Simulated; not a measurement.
Rows from a G0W0 calculation on PdS2 (layers cut from the bulk crystal) (G0W0 on PBEsol, plane waves, PAW; 2×2×1 mesh, 607 empty bands, screening to 50 eV), in eV. Spin-orbit coupling is left out.

| row | Σx | Σc | Vxc | Z |
| --- | --- | --- | --- | --- |
| A | -18.02 | 2.58 | -15.19 | 0.68 |
| B | -19.51 | -2.83 | -23.40 | 0.70 |
| C | -9.68 | -4.15 | -14.72 | 0.70 |
| D | -23.68 | 3.26 | -20.22 | 0.69 |
| E | -26.99 | 4.09 | -22.69 | 0.68 |
| F | -18.87 | -2.65 | -22.44 | 0.69 |

Question: Which rows are filled states and which are empty ones, and how can one tell?

Filled: A, D and E. Empty: B, C and F. The sign of Σc tells: for a filled state bare exchange, which holds its interaction with itself, lies below Vxc (Σx − Vxc is -2.8 eV or lower here) and screening gives part back as a positive Σc. For an empty state Σx lies above Vxc (+3.6 eV or more) and the Coulomb hole leaves Σc negative.

Cost of the run (G0W0, PBEsol, PdS2, 6 atoms, k-mesh 2×2×1, cutoff 420 eV, 607 empty bands, screening cutoff 50 eV, contour deformation): 3.1 min of wall time on 4 threads of Arm Neoverse V1, shared host.

[Runs of the session that timed out or met a known fault of the program may be left out.]

[Cells called generated may have been cut or substituted from an entry of the Crystallography Open Database or the Materials Project.]

[Hosts, paths, dates, database ids (printed as entryN), source tags and the programs' standing remarks are cut or masked in the printed files.]
